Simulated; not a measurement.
## BN (P6_3/mmc): from the cell to its phonons

Wanted: phonon frequencies of BN (P6_3/mmc) and what follows from them.

Method: DFT PBEsol, scalar-relativistic, plane waves, PAW.

Experimental background.

For BN, hexagonal layered, AA' stacking (commercial high-purity powder, 300 K), “Anisotropic thermo-mechanical response of layered hexagonal boron nitride and black phosphorus: application as a simultaneous pressure and temperature sensor” (2023, arxiv:2307.07533) gives, by synchrotron powder XRD, Le Bail: lattice constant a (a at 300 K) 2.5069 ± 0.0002 Å [300 K value from polynomial fit to temperature-dependent data]; lattice constant c (c at 300 K) 6.6706 ± 0.0007 Å [300 K value from linear fit to temperature-dependent data].

For BN, hexagonal (hBN) (HPHT-grown single crystal, 300 K), “Low frequency Raman spectroscopy of few-atomic-layer thick hBN crystals” (2017, arxiv:1705.01298) gives, by micro-Raman, 514.5 nm: Raman mode (E2g low-frequency interlayer shear mode) 52.5 cm⁻¹; Raman mode (E2g high-frequency in-plane mode) 1366 cm⁻¹.

Most raw output is cut from this account.

The database entry behind the starting cell differs from later determinations by our own check (about 0.3 % short, minor phase), so it need not match the best structure at ambient conditions.

### 1. The starting structure

It takes space group P6_3/mmc (No. 194, hexagonal). The conventional cell has a = 2.498 Å, b = 2.498 Å, c = 6.636 Å, α = 90.00°, β = 90.00°, γ = 120.00°. Nearest to B lie 3 N at 1.44 Å. Nearest to N lie 3 B at 1.44 Å. Farther neighbours and most contacts between anions are not listed.

As a file:

```
B N
1.0
     2.49824    0.00000    0.00000
    -1.24912    2.16354    0.00000
     0.00000    0.00000    6.63570
B N
2 2
Direct
  0.33333 0.66667 0.25000
  0.66667 0.33333 0.75000
  0.33333 0.66667 0.75000
  0.66667 0.33333 0.25000
```

### 2. Relaxation

Harmonic phonons are second derivatives at a point where the forces vanish, and they are wanted at zero stress, so atoms and cell are relaxed first.

The input, input.yaml:

```yaml
crystal:
  lattice:
    - [2.49824, 0.0, 0.0]
    - [-1.24912, 2.1635393048, 0.0]
    - [0.0, 0.0, 6.6357]
  atoms:
    - { symbol: B, position: [0.3333333333, 0.6666666667, 0.25] }
    - { symbol: B, position: [0.6666666667, 0.3333333333, 0.75] }
    - { symbol: "N", position: [0.3333333333, 0.6666666667, 0.75] }
    - { symbol: "N", position: [0.6666666667, 0.3333333333, 0.25] }
kpoints:
  mp_grid: { grid: [9, 9, 4] }
hamiltonian:
  xc: pbesol
scf:
  occupations: { method: gaussian, width: 0.02 }
output:
  forces: true
  stress: true
  eigenvalues: true
relax:
  adjacent_minimum: "off"
  f_tol: 0.005
  max_steps: 80
  cell: { stress_tol: 0.05 }
```

Launch:

```console
$ dft run input.yaml --threads 4 --pin off --max-ram 7168MiB --backend cpu --events-out ev --progress --plain --runs-dir out
```

Run time: 9.2 s. Hardware: 4 threads of Arm Neoverse N1, shared host; peak memory 0.3 GiB; 25 s of CPU time.

Relaxation path:

| step | energy less that of the first step (eV) | largest force component (eV/Å) | pressure (GPa) | volume (Å³) |
| --- | --- | --- | --- | --- |
| 1 | 0.0000 | 0.0000 | 2.15 | 35.87 |
| 2 | -0.0005 | 0.0000 | 0.65 | 36.68 |
| 3 | 0.0003 | 0.0000 | 0.02 | 36.98 |
| 4* | -0.0054 | 0.0000 | 0.26 | 36.98 |
| 5 | -0.0043 | 0.0000 | 0.00 | 37.40 |
| 6 | -0.0034 | 0.0000 | -0.02 | 37.63 |
| 7* | -0.0066 | 0.0000 | 0.04 | 37.63 |
| 8 | -0.0057 | 0.0000 | 0.02 | 37.88 |
| 9 | -0.0053 | 0.0000 | 0.00 | 37.97 |
| 10* | -0.0068 | 0.0000 | 0.02 | 37.97 |
| 11 | -0.0063 | 0.0000 | 0.00 | 38.11 |
| 12* | -0.0069 | 0.0000 | 0.01 | 38.11 |

Relaxation steps marked * repeat the geometry before them on a plane-wave basis chosen anew for their cell, so energy and pressure can jump there.

Forces are held to the 24 operations that the run works with; a distortion that breaks them can't arise in this run.

| conventional cell, symmetrised | before | after | change |
| --- | --- | --- | --- |
| a (Å) | 2.498 | 2.504 | +0.2 % |
| b (Å) | 2.498 | 2.504 | +0.2 % |
| c (Å) | 6.636 | 7.017 | +5.7 % |
| volume (Å³/atom) | 8.97 | 9.53 | +6.3 % |

Final coordinates:

```
B N
1.0
     2.50436    0.00000    0.00000
    -1.25218    2.16884    0.00000
     0.00000    0.00000    7.01671
B N
2 2
Direct
  0.33333 0.66667 0.25000
  0.66667 0.33333 0.75000
  0.33333 0.66667 0.75000
  0.66667 0.33333 0.25000
```

Numbers from this step:

```yaml
pressure: 0.007411 GPa
gap_on_the_k_mesh: 4.378 eV
volume_per_atom: 9.528 Å³
direct_gap_on_mesh: 4.602 eV
```

In this step the volume went from 8.97 to 9.53 Å³/atom.

### 3. Relaxing to small forces for the phonons

Phonons need a cell at rest on their own settings, so the relaxation is repeated with tight tolerances on forces and stress, using the mesh and the filling of the phonon run that follows.

input.yaml, as its differences from that of step 2:

```diff
@@ -2,5 +2,5 @@
   lattice:
-    - [2.49824, 0.0, 0.0]
-    - [-1.24912, 2.1635393048, 0.0]
-    - [0.0, 0.0, 6.6357]
+    - [2.5043616585, 0.0, 0.0]
+    - [-1.2521808292, 2.1688408165, 0.0]
+    - [0.0, 0.0, 7.0167132083]
   atoms:
@@ -15,3 +15,3 @@
 scf:
-  occupations: { method: gaussian, width: 0.02 }
+  occupations: { method: fixed }
 output:
@@ -22,4 +22,4 @@
   adjacent_minimum: "off"
-  f_tol: 0.005
-  max_steps: 80
-  cell: { stress_tol: 0.05 }
+  f_tol: 0.001
+  max_steps: 60
+  cell: { stress_tol: 0.01 }
```

Wall time 6.4 s (4 threads); peak memory 0.3 GiB; 16 s of CPU time.

Step by step:

| step | energy less that of the first step (eV) | largest force component (eV/Å) | pressure (GPa) | volume (Å³) |
| --- | --- | --- | --- | --- |
| 1 | 0.0000 | 0.0000 | 0.01 | 38.11 |
| 2 | 0.0001 | 0.0000 | 0.00 | 38.14 |
| 3 | 0.0002 | 0.0000 | 0.00 | 38.17 |
| 4* | 0.0000 | 0.0000 | 0.01 | 38.17 |
| 5 | 0.0002 | 0.0000 | 0.00 | 38.20 |
| 6* | 0.0001 | 0.0000 | 0.01 | 38.20 |
| 7 | 0.0001 | 0.0000 | 0.00 | 38.22 |
| 8* | 0.0000 | 0.0000 | 0.00 | 38.22 |

Relaxation steps marked * repeat the geometry before them on a plane-wave basis chosen anew for their cell, so energy and pressure can jump there.

Forces are held to the 24 operations that the run works with; a distortion that breaks them can't arise in this run.

| conventional cell, symmetrised | before | after | change |
| --- | --- | --- | --- |
| a (Å) | 2.504 | 2.504 | -0.0 % |
| b (Å) | 2.504 | 2.504 | -0.0 % |
| c (Å) | 7.017 | 7.037 | +0.3 % |
| volume (Å³/atom) | 9.53 | 9.56 | +0.3 % |

Final coordinates:

```xyz
4
Lattice="2.5043 0.0000 0.0000 -1.2522 2.1688 0.0000 0.0000 0.0000 7.0372" Properties=species:S:1:pos:R:3 pbc="T T T"
B     0.0000    1.4459    1.7593
B     1.2522    0.7229    5.2779
N     0.0000    1.4459    5.2779
N     1.2522    0.7229    1.7593
```

Numbers from this step:

| Property | Result |
| --- | --- |
| pressure | 0.004525 GPa |
| gap on the k-mesh | 4.382 eV |
| volume per atom | 9.555 Å³ |
| direct gap on mesh | 4.603 eV |

The forces vanish by symmetry and the pressure is 0.005 GPa, within the tolerances set. The cell now holds 9.56 Å³/atom.

### 4. Modes at Γ

The zone centre comes first: it holds the modes that light can see, as far as symmetry allows. The response to a homogeneous field gives the Born charges and the dielectric tensor.

The input, input.yaml:

```yaml
crystal:
  lattice:
    - [2.5043293992, 0.0, 0.0]
    - [-1.2521646996, 2.1688128792, 0.0]
    - [0.0, 0.0, 7.037183396]
  atoms:
    - { symbol: B, position: [0.3333333333, 0.6666666667, 0.25] }
    - { symbol: B, position: [0.6666666667, 0.3333333333, 0.75] }
    - { symbol: "N", position: [0.3333333333, 0.6666666667, 0.75] }
    - { symbol: "N", position: [0.6666666667, 0.3333333333, 0.25] }
kpoints:
  mp_grid: { grid: [9, 9, 4] }
hamiltonian:
  xc: pbesol
scf:
  occupations: { method: fixed }
output:
  eigenvalues: true
phonons:
  method: dfpt
  dielectric: true
  rigid_motions: translations
```

Run time: 24 s. Hardware: 4 threads; peak memory 0.47 GiB; 82 s of CPU time.

This step gave:

```
sum-rule residual before enforcement                    : 7.95e-5 eV/Å²
miss of the charge sum rule                             : 7.23e-4 e
estimated error of the dielectric tensor                : 0.01523
estimated error of the Born charges                     : 0.01153 e
point group                                             : 6/mmm
highest optical mode at the zone centre (no LO-TO term) : 1362 cm⁻¹
lowest optical zone-centre mode                         : 33.31 cm⁻¹
mean high-frequency dielectric constant                 : 3.904
largest Born charge (third of the trace)                : 2.022 e
mean static dielectric constant                         : 5.121
top of the zone-centre spectrum with the field          : 1590 cm⁻¹
```

Without the LO-TO term. Patterns of degenerate modes are one choice out of their space. Modes at Γ, with each element's share of the kinetic energy:

| mode | frequency (cm⁻¹) | symmetry | B % | N % |
| --- | --- | --- | --- | --- |
| 1 | 0.0 | acoustic | 44 | 56 |
| 2 | 0.0 | acoustic | 44 | 56 |
| 3 | 0.0 | acoustic | 44 | 56 |
| 4 | 33.3 | E2g | 44 | 56 |
| 5 | 33.3 | E2g | 44 | 56 |
| 6 | 62.5 | B1g | 44 | 56 |
| 7 | 754.4 | A2u | 56 | 44 |
| 8 | 793.6 | B1g | 56 | 44 |
| 9 | 1361.8 | E2g | 56 | 44 |
| 10 | 1361.8 | E2g | 56 | 44 |
| 11 | 1362.0 | E1u | 56 | 44 |
| 12 | 1362.0 | E1u | 56 | 44 |

Displacements in mode 4 (33.3 cm⁻¹), the largest set to 1:
```
B1   0.39 -1.00  0.00
B2  -0.39  1.00  0.00
N3  -0.39  1.00  0.00
N4   0.39 -1.00  0.00
```

Displacements in mode 11 (1362.0 cm⁻¹), the largest set to 1:
```
B1   0.00  1.00  0.00
B2   0.00  1.00  0.00
N3   0.00 -0.77  0.00
N4   0.00 -0.77  0.00
```

Optical modes at the zone centre, without and with the macroscopic field of the longitudinal modes; each column is sorted by frequency, so a row need not hold one and the same mode. Modes with and without the field, by row:

| rank among optical modes | no field (cm⁻¹) | q along (1, 0, 0) (cm⁻¹) | q along (0, 0, 1) (cm⁻¹) |
| --- | --- | --- | --- |
| 1 | 33.3 | 33.3 | 33.3 |
| 2 | 33.3 | 33.3 | 33.3 |
| 3 | 62.5 | 62.5 | 62.5 |
| 4 | 754.4 | 754.4 | 793.6 |
| 5 | 793.6 | 793.6 | 799.6 |
| 6 | 1362 | 1362 | 1362 |
| 7 | 1362 | 1362 | 1362 |
| 8 | 1362 | 1362 | 1362 |
| 9 | 1362 | 1590 | 1362 |

Born charge (rows field, columns displacement) (e), principal values of the symmetric part by kind of site:

| atom | atoms with these values | low | middle | high | mean |
| --- | --- | --- | --- | --- | --- |
| B1 | 2 | 0.64 | 2.71 | 2.71 | 2.02 |
| N3 | 2 | -2.71 | -2.71 | -0.64 | -2.02 |

In full for B1:

```
2.71 0.00 0.00
0.00 2.71 0.00
0.00 0.00 0.64
```

High-frequency dielectric tensor:

```
4.61 0.00 0.00
0.00 4.61 0.00
0.00 0.00 2.49
```

Static dielectric tensor (ions relaxed, fixed cell):

```
6.28 0.00 0.00
0.00 6.28 0.00
0.00 0.00 2.80
```

Transverse modes. Infrared lines, with heights relative to the strongest:

| position (cm⁻¹) | lines merged | relative intensity |
| --- | --- | --- |
| 33 | 1 | 0.0 |
| 62 | 1 | 0.0 |
| 754 | 1 | 2.8 |
| 794 | 1 | 0.0 |
| 1362 | 2 | 100 |

Before it was imposed, the acoustic sum rule was missed by 8.0e-5 eV/Å² and the charge sum rule by 7.2e-4 e. Small misses are needed for a sound result but don't prove that mesh and cutoff are converged. The lowest optical mode is real, 33.3 cm⁻¹.

### 5. Response at finite wavevector

The mesh has a single point along some directions, so zone-edge points there are not solved. Linear response on a 3×3×1 q mesh gives force constants as far as a supercell of that size would, and the tensors from the zone-centre run are typed in so that the long-range dipole term is interpolated apart.

input.yaml, the sections that differ from step 4:

```yaml
phonons:
  method: dfpt
  qmesh: [3, 3, 1]
  temperatures: { t_max: 1000, t_step: 50 }
  qpath:
    path:
      - [[0.0, 0.0, 0.0], [0.5, 0.0, 0.0], [0.33333333, 0.33333333, 0.0], [0.0, 0.0, 0.0], [0.0, 0.0, 0.5], [0.5, 0.0, 0.5], [0.33333333, 0.33333333, 0.5], [0.0, 0.0, 0.5]]
      - [[0.5, 0.0, 0.5], [0.5, 0.0, 0.0]]
      - [[0.33333333, 0.33333333, 0.5], [0.33333333, 0.33333333, 0.0]]
    npoints: 10
  non_analytic_term:
    high_frequency_dielectric_tensor: [[4.6093, 0.0, 0.0], [0.0, 4.6093, 0.0], [0.0, 0.0, 2.4943]]
    born_effective_charges:
      - { species: B, tensor: [[2.7102, 0.0, 0.0], [0.0, 2.7102, 0.0], [0.0, 0.0, 0.6444]] }
      - { species: B, tensor: [[2.7102, 0.0, 0.0], [0.0, 2.7102, 0.0], [0.0, 0.0, 0.6444]] }
      - { species: "N", tensor: [[-2.7102, 0.0, 0.0], [0.0, -2.7102, 0.0], [0.0, 0.0, -0.6444]] }
      - { species: "N", tensor: [[-2.7102, 0.0, 0.0], [0.0, -2.7102, 0.0], [0.0, 0.0, -0.6444]] }
    source: "zone-centre run at this cell"
# crystal, kpoints, hamiltonian, scf, output: as in step 4
```

It took 25 s on 4 threads; peak memory 0.49 GiB; 92 s of CPU time.

This step gave:

| Property | Result |
| --- | --- |
| sum-rule residual before enforcement | 8.82e-5 eV/Å² |
| lowest mode on the q mesh (acoustic modes at Γ apart) | 33.31 cm⁻¹ |
| highest frequency at a solved wavevector (no LO-TO term at Γ) | 1449 cm⁻¹ |

Frequencies (cm⁻¹) solved at each irreducible wavevector; negative means imaginary. Frequencies by wavevector, by row:

| q in reciprocal lattice units | star | mode 1 | mode 2 | mode 3 | mode 4 | mode 10 | mode 11 | mode 12 |
| --- | --- | --- | --- | --- | --- | --- | --- | --- |
| 0 0 0 | 1 | 0 | 0 | 0 | 33.3 | 1362 | 1362 | 1362 |
| 0 0.3333 0 | 6 | 198.6 | 201.8 | 480.1 | 481.6 | 1284 | 1422 | 1449 |
| 0.3333 0.3333 0 | 2 | 311.7 | 311.7 | 583.4 | 583.4 | 1184 | 1276 | 1278 |

Symmetry leaves 3 wavevectors to solve. The lowest mode among them, the acoustic zeros apart, lies at Γ and is real, 33.3 cm⁻¹.

### 6. Outcome

| Property | Result |
| --- | --- |
| space group after relaxation (within 0.01 Å) | P6_3/mmc |
| volume per atom | 9.56 Å³ |
| gap on the k-mesh | 4.38 eV |
| highest optical mode at the zone centre (no LO-TO term) | 1362 cm⁻¹ |
| top of the zone-centre spectrum with the field | 1590 cm⁻¹ |
| lowest optical zone-centre mode | 33.3 cm⁻¹ |
| mean high-frequency dielectric constant | 3.90 |
| mean static dielectric constant | 5.12 |
| largest Born charge (third of the trace) | 2.02 e |
| lowest mode on the q mesh (acoustic modes at Γ apart) | 33.3 cm⁻¹ |
| imaginary modes on the 3×3×1 q mesh | none |

**Reading.** The structure is a minimum as far as tested: no mode is imaginary at the 3 irreducible wavevectors of the 3×3×1 mesh, and the softest away from the acoustic zeros lies at 33 cm⁻¹. Without the field, the optical modes at Γ span 33 to 1362 cm⁻¹. With the macroscopic field of the longitudinal modes the top of the zone-centre spectrum lies at 1590 cm⁻¹, against 1362 cm⁻¹ without it. Lattice motion raises the mean dielectric constant from 3.904 to 5.121. The strongest infrared line is at 1362 cm⁻¹. The q mesh is too sparse to interpolate, so only the solved wavevectors are given. The program warns that the interpolation holds no quadrupole term, so branches close to Γ can be off in this crystal. These are harmonic frequencies at zero temperature: anharmonic shifts, linewidths and thermal expansion are left out.

Calculation against experiment:

| quantity | measured | PBEsol, PAW |
| --- | --- | --- |
| lattice constant a (Å) | 2.5069 | 2.504 (-0.1 %) |
| lattice constant c (Å) | 6.6706 | 7.037 (+5.5 %) |
| Raman mode, E2g low-frequency … (cm⁻¹) | 52.5 | 33 (-36.6 %) |
| Raman mode, E2g high-frequency in-plane … (cm⁻¹) | 1366 | 1362 (-0.3 %) |

Measured values from arxiv:2307.07533 (2023) and arxiv:1705.01298 (2017).

How well it matches: The lattice constant a is off by -0.1 %: good agreement. The lattice constant c is off by +5.5 %: a clear miss. The Raman mode is off by -36.6 %: a clear miss. The Raman mode is off by -0.3 %: good agreement. The grades are ours: good and fair within 0.7 and 1.5 % for the lattice constant a, 0.8 and 2 % for the lattice constant c and 3 and 7 % for the Raman mode. Zero-point motion and thermal expansion (measured at up to 300 K) are not in the computed lattice constants and Raman mode.

[Logs are printed without paths, hosts, clocks, repeated set-up lines and the standing remarks that a program may print on its own settings, such as how far it seeks lower states.]

[Hosts, paths, dates, database ids (printed as entryN), source tags and the programs' standing remarks are cut or masked in the printed files.]
